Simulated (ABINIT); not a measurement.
# RbCdF3 (Pm-3m): G0W0 with ABINIT, start to end, part 3 of 3

Aim: the G0W0 gap of RbCdF3 (Pm-3m) on LDA, step by step.

ABINIT 10.8.3; LDA and many-body steps on it, plane waves. Known limits of the many-body steps: not at the basis limit; d shell near the gap, gap tends to lie low; no spin-orbit coupling; coarse k mesh.

So far. Step 4 (Empty states on the mesh, 2×2×2 mesh, 90 bands): On this mesh the gap is 2.920 eV. Step 5 (Screening, 2×2×2 mesh, 82 bands, screening to 106.1 eV): Local fields lower ε∞ by 6 %. On a Γ-centred mesh this coarse the value itself is usually too large, while a short band sum pulls it down.

## 6. Self-energy, 2×2×2 mesh, 82 bands, screening to 106.1 eV

The self-energy is evaluated for the states that the input lists, and the levels follow from it, in one-shot runs by the linearised quasiparticle equation.

This step: G0W0 on LDA, plane waves, norm-conserving pseudopotentials.

run.abi

```
acell 3*1.0 Angstrom
rprim 
  4.424980730000 0.000000000000 0.000000000000
  0.000000000000 4.424980730000 0.000000000000
  0.000000000000 0.000000000000 4.424980730000
ntypat 3
znucl 37 48 9
natom 5
typat 1 2 3 3 3
xred 
  0.000000000000 0.000000000000 0.000000000000
  0.500000000000 0.500000000000 0.500000000000
  0.000000000000 0.500000000000 0.500000000000
  0.500000000000 0.000000000000 0.500000000000
  0.500000000000 0.500000000000 0.000000000000
pp_dirpath "pseudos"
pseudos "Rb.upf, Cd.upf, F.upf"
ecut 47
ngkpt 2 2 2
nshiftk 1
shiftk 0 0 0
kptopt 1
chksymbreak 0
istwfk *1
occopt 1
irdwfk 1
optdriver 4
nband 82
gwcalctyp 0
ecutsigx 47
symsigma 1
nkptgw 2
kptgw 
  0.5000000000 0.5000000000 0.5000000000
  0.0000000000 0.0000000000 0.0000000000
bdgw 
  24 28
  23 28
ecuteps 3.9
irdscr 1
ppmodel 1
indata_prefix "in"
outdata_prefix "out"
tmpdata_prefix "tmp"
```

Started as:

```console
> OMP_NUM_THREADS=1 mpirun -n 8 abinit run.abi > log
```

Numbers of over 12 decimals in the logs are rounded to 6 here.

Log:

```text
.Version 10.8.3 of ABINIT. v10.8.2 released Aug 2026.

 Symmetries : space group Pm -3 m (#221); Bravais cP (primitive cubic)
[... echo of the input left out ...]
== DATASET  1 ==================================================================
-   mpi_nproc: 8, omp_nthreads: 1 (-1 if OMP is not activated)

--- !DatasetInfo
iteration_state: {dtset: 1, }
dimensions: {natom: 5, nkpt: 4, mband: 82, nsppol: 1, nspinor: 1, nspden: 1, mpw: 9045, }
cutoff_energies: {ecut:  47.0, pawecutdg:  -1.0, }
electrons: {nelect:   5.00000000E+01, charge:   0.00000000E+00, occopt:   1.00000000E+00, tsmear:   1.00000000E-02, }

 SIGMA: Calculation of the GW corrections

 Based on a program developped by R.W. Godby, V. Olevano, G. Onida, and L. Reining.
 Incorporated in ABINIT by V. Olevano, G.-M. Rignanese, and M. Torrent.
.Using double precision arithmetic ; gwpc =  8

[... cell and pseudopotentials left out ...]
--------------------------------------------------------------------------------

 ==== K-mesh for the wavefunctions ====
 Number of points in the irreducible wedge :     4
[... list of points left out ...]
 Together with 48 symmetry operations and time-reversal symmetry
 yields     8 points in the full Brillouin Zone.

 ==== Q-mesh for screening function ====
 Number of points in the irreducible wedge :     4
[... list of points left out ...]
 Together with 48 symmetry operations and time-reversal symmetry
 yields     8 points in the full Brillouin Zone.

 vcoul_init : cutoff-mode = AUXILIARY_FUNCTION
 q-points for optical limit:   1
     1)      0.000010    0.000020    0.000030
 setmesh: FFT mesh size selected  =    54x   54x   54
          total number of points  =       157464

 Number of electrons calculated from density =   50.0000; Expected =   50.0000
 average of density, n =  0.085514
 r_s =    1.4081
 omega_plasma =   28.2082 [eV]

 === KS Band Gaps ===
  >>>> For spin  1
   Minimum direct gap =   4.4598 [eV], located at k-point      :   0.0000  0.0000  0.0000
   Fundamental gap    =   2.9194 [eV], Top of valence bands at :   0.5000  0.5000  0.5000
                                       Bottom of conduction at :   0.0000  0.0000  0.0000
 SIGMA fundamental parameters:
 PLASMON POLE MODEL  1
 number of plane-waves for SigmaX                 9045
 number of plane-waves for SigmaC and W            203
 number of plane-waves for wavefunctions          9045
 number of bands                                    82
 number of independent spin polarizations            1
 number of spinorial components                      1
 number of k-points in IBZ                           4
 number of q-points in IBZ                           4
 number of symmetry operations                      48
 number of k-points in BZ                            8
 number of q-points in BZ                            8
 number of frequencies for dSigma/dE                 9
 frequency step for dSigma/dE [eV]                0.25
 number of omega for Sigma on real axis              0
 max omega for Sigma on real axis  [eV]           0.00
 zcut for avoiding poles [eV]                     0.10

 EPSILON^-1 parameters (SCR file):
 dimension of the eps^-1 matrix on file            203
 dimension of the eps^-1 matrix used               203
 number of plane-waves for wavefunctions          9045
 number of bands                                    82
 number of q-points in IBZ                           4
 number of frequencies                               2
 number of real frequencies                          1
 number of imag frequencies                          1

 matrix elements of self-energy operator (all in [eV])

 Perturbative Calculation

--- !SelfEnergy_ee
iteration_state: {dtset: 1, }
kpoint     : [   0.500,    0.500,    0.500, ]
spin       : 1
KS_gap     :    7.414
QP_gap     :   10.861
Delta_QP_KS:    3.447
data: !SigmaeeData |
     Band     E0 <VxcDFT>   SigX SigC(E0)      Z dSigC/dE  Sig(E)    E-E0       E
       24   0.632 -25.499 -32.031   4.945   0.814  -0.229 -26.790  -1.292  -0.660
       25   0.632 -25.499 -32.031   4.945   0.814  -0.229 -26.790  -1.292  -0.660
       26   8.046 -10.260  -4.894  -2.920   0.881  -0.135  -8.104   2.156  10.201
       27   8.046 -10.260  -4.894  -2.920   0.881  -0.135  -8.104   2.156  10.201
       28   8.046 -10.260  -4.894  -2.920   0.881  -0.135  -8.104   2.156  10.201

--- !SelfEnergy_ee
iteration_state: {dtset: 1, }
kpoint     : [   0.000,    0.000,    0.000, ]
spin       : 1
KS_gap     :    4.460
QP_gap     :    8.102
Delta_QP_KS:    3.642
data: !SigmaeeData |
     Band     E0 <VxcDFT>   SigX SigC(E0)      Z dSigC/dE  Sig(E)    E-E0       E
       23  -0.909 -21.808 -29.277   5.538   0.791  -0.263 -23.336  -1.528  -2.437
       24  -0.909 -21.808 -29.277   5.538   0.791  -0.263 -23.336  -1.528  -2.437
       25  -0.909 -21.808 -29.277   5.538   0.791  -0.263 -23.336  -1.528  -2.437
       26   3.551 -12.449  -7.178  -2.854   0.875  -0.143 -10.335   2.114   5.665
       27   8.599  -8.476  -3.443  -2.770   0.891  -0.122  -6.459   2.017  10.616
       28   8.599  -8.476  -3.443  -2.770   0.891  -0.122  -6.459   2.017  10.616

== END DATASET(S) ==============================================================
================================================================================

 -outvars: echo values of variables after computation  --------
           etotal      0.0000000000E+00
            nband          82
             nkpt           4
          spgroup         221
 [... the other variables as echoed above ...]

 Calculation completed.
```

Elapsed: 5.7 s, on 8 MPI ranks of Arm Neoverse V1, shared host; peak memory 0.5 GiB; 44 s of CPU time.

This step gave:

* G0W0 gap on the points computed: 6.325 eV
* starting gap on the mesh: 2.920 eV
* k of the valence top: 0.5, 0.5, 0.5
* k of the conduction bottom: 0, 0, 0
* Z at the valence top: 0.814
* Z at the conduction bottom: 0.875
* least direct G0W0 gap on the computed points: 8.102 eV

The gap on the mesh goes from 2.92 eV to 6.33 eV, a correction of +3.41 eV.

Limits: finite bands, cutoff and mesh; d shell near the gap, gap tends to lie low; no spin-orbit coupling; coarse k mesh. v1 is the top filled band, c1 the lowest empty one. Levels before and after the correction, in eV, zero at the valence-band top of each column:

```tsv
	conduction bottom	valence top
Kohn-Sham	2.92	0.00
G0W0	6.33	0.00
```

```tsv
	level	energy (eV)
Kohn-Sham	(0.5 0.5 0.5) v2-v1	0.000
Kohn-Sham	(0.5 0.5 0.5) c1-c3	7.414
Kohn-Sham	Γ v3-v1	-1.540
Kohn-Sham	Γ c1	2.920
Kohn-Sham	Γ c2-c3	7.967
G0W0	(0.5 0.5 0.5) v2-v1	0.000
G0W0	(0.5 0.5 0.5) c1-c3	10.861
G0W0	Γ v3-v1	-1.777
G0W0	Γ c1	6.325
G0W0	Γ c2-c3	11.276
```

## 7. Where the time went

Times are wall times on 8 MPI ranks of Arm Neoverse V1, shared host, good to a factor of about two.

```tsv
step	time	share	memory (GiB)
ground state	60 s	30 %	0.81
bands along the symmetry lines	85 s	42 %	0.8
empty states on the mesh	39 s	19 %	0.63
screening	12 s	6 %	1.8
self-energy	5.7 s	3 %	0.5
```

## 8. What came out

| Property | Result |
| --- | --- |
| LDA gap | 2.92 eV, indirect |
| G0W0 gap on the mesh | 6.33 eV |
| GW settings | 2×2×2 mesh, 82 bands, screening to 106.1 eV, Godby-Needs plasmon pole |
| known limits | not at the basis limit; d shell near the gap, gap tends to lie low; no spin-orbit coupling; coarse k mesh |

In words: G0W0 moves the gap on the mesh from 2.92 eV to 6.33 eV (+3.41 eV), with Z of 0.81 and 0.88 at the edges. Local fields lower the RPA ε∞ on this mesh from 2.57 to 2.42; a Γ-centred mesh this coarse tends to raise both, most where the direct gap is narrow, while a short band sum lowers them. Only 2 of the mesh's irreducible points were corrected, so a valley elsewhere could overtake. Bands and cutoff are finite, so the gap is not at the basis limit. The miss can reach some tenths of an eV and take either sign; the mesh is an error of its own. In the G0W0 run levels were corrected at 2 k points alone, so a gap called «on the mesh» is the least over those, and an edge elsewhere would be missed. The 2×2×2 mesh is coarse for this cell, which bears on the long-range parts of exchange and screening. This is the ideal cubic cell; many perovskites, halides above all, are cubic only on average, and local tilts or off-centring can widen the gap. A d shell, filled or nearly so, lies near the gap. One-shot GW converges very slowly in bands there, not always from below, and on a semilocal start the gap tends to come out low; starts rich in exact exchange can overshoot instead. The many-body steps are scalar-relativistic: spin-orbit coupling is not in them.

[Paths, hosts, dates, memory and timing lines, banners, echoed tables and standing remarks are left out of the program output.]

[Logs are printed without paths, hosts, clocks, repeated set-up lines and the standing remarks that a program may print on its own settings, such as how far it seeks lower states.]

[Runs of the session that timed out or met a known fault of the program may be left out.]

[Hosts, paths, dates, database ids (printed as entryN), source tags and the programs' standing remarks are cut or masked in the printed files.]

[G0W0 gaps are taken among the corrected bands and points alone; a level outside them can change the order at an edge.]

[Where the unnamed code stands beside ABINIT at settings called matched, ABINIT's density can come from a denser mesh and the files from another edition; pairs whose starting gaps differed by over 0.03 eV were left out, so agreement reads better than it is.]
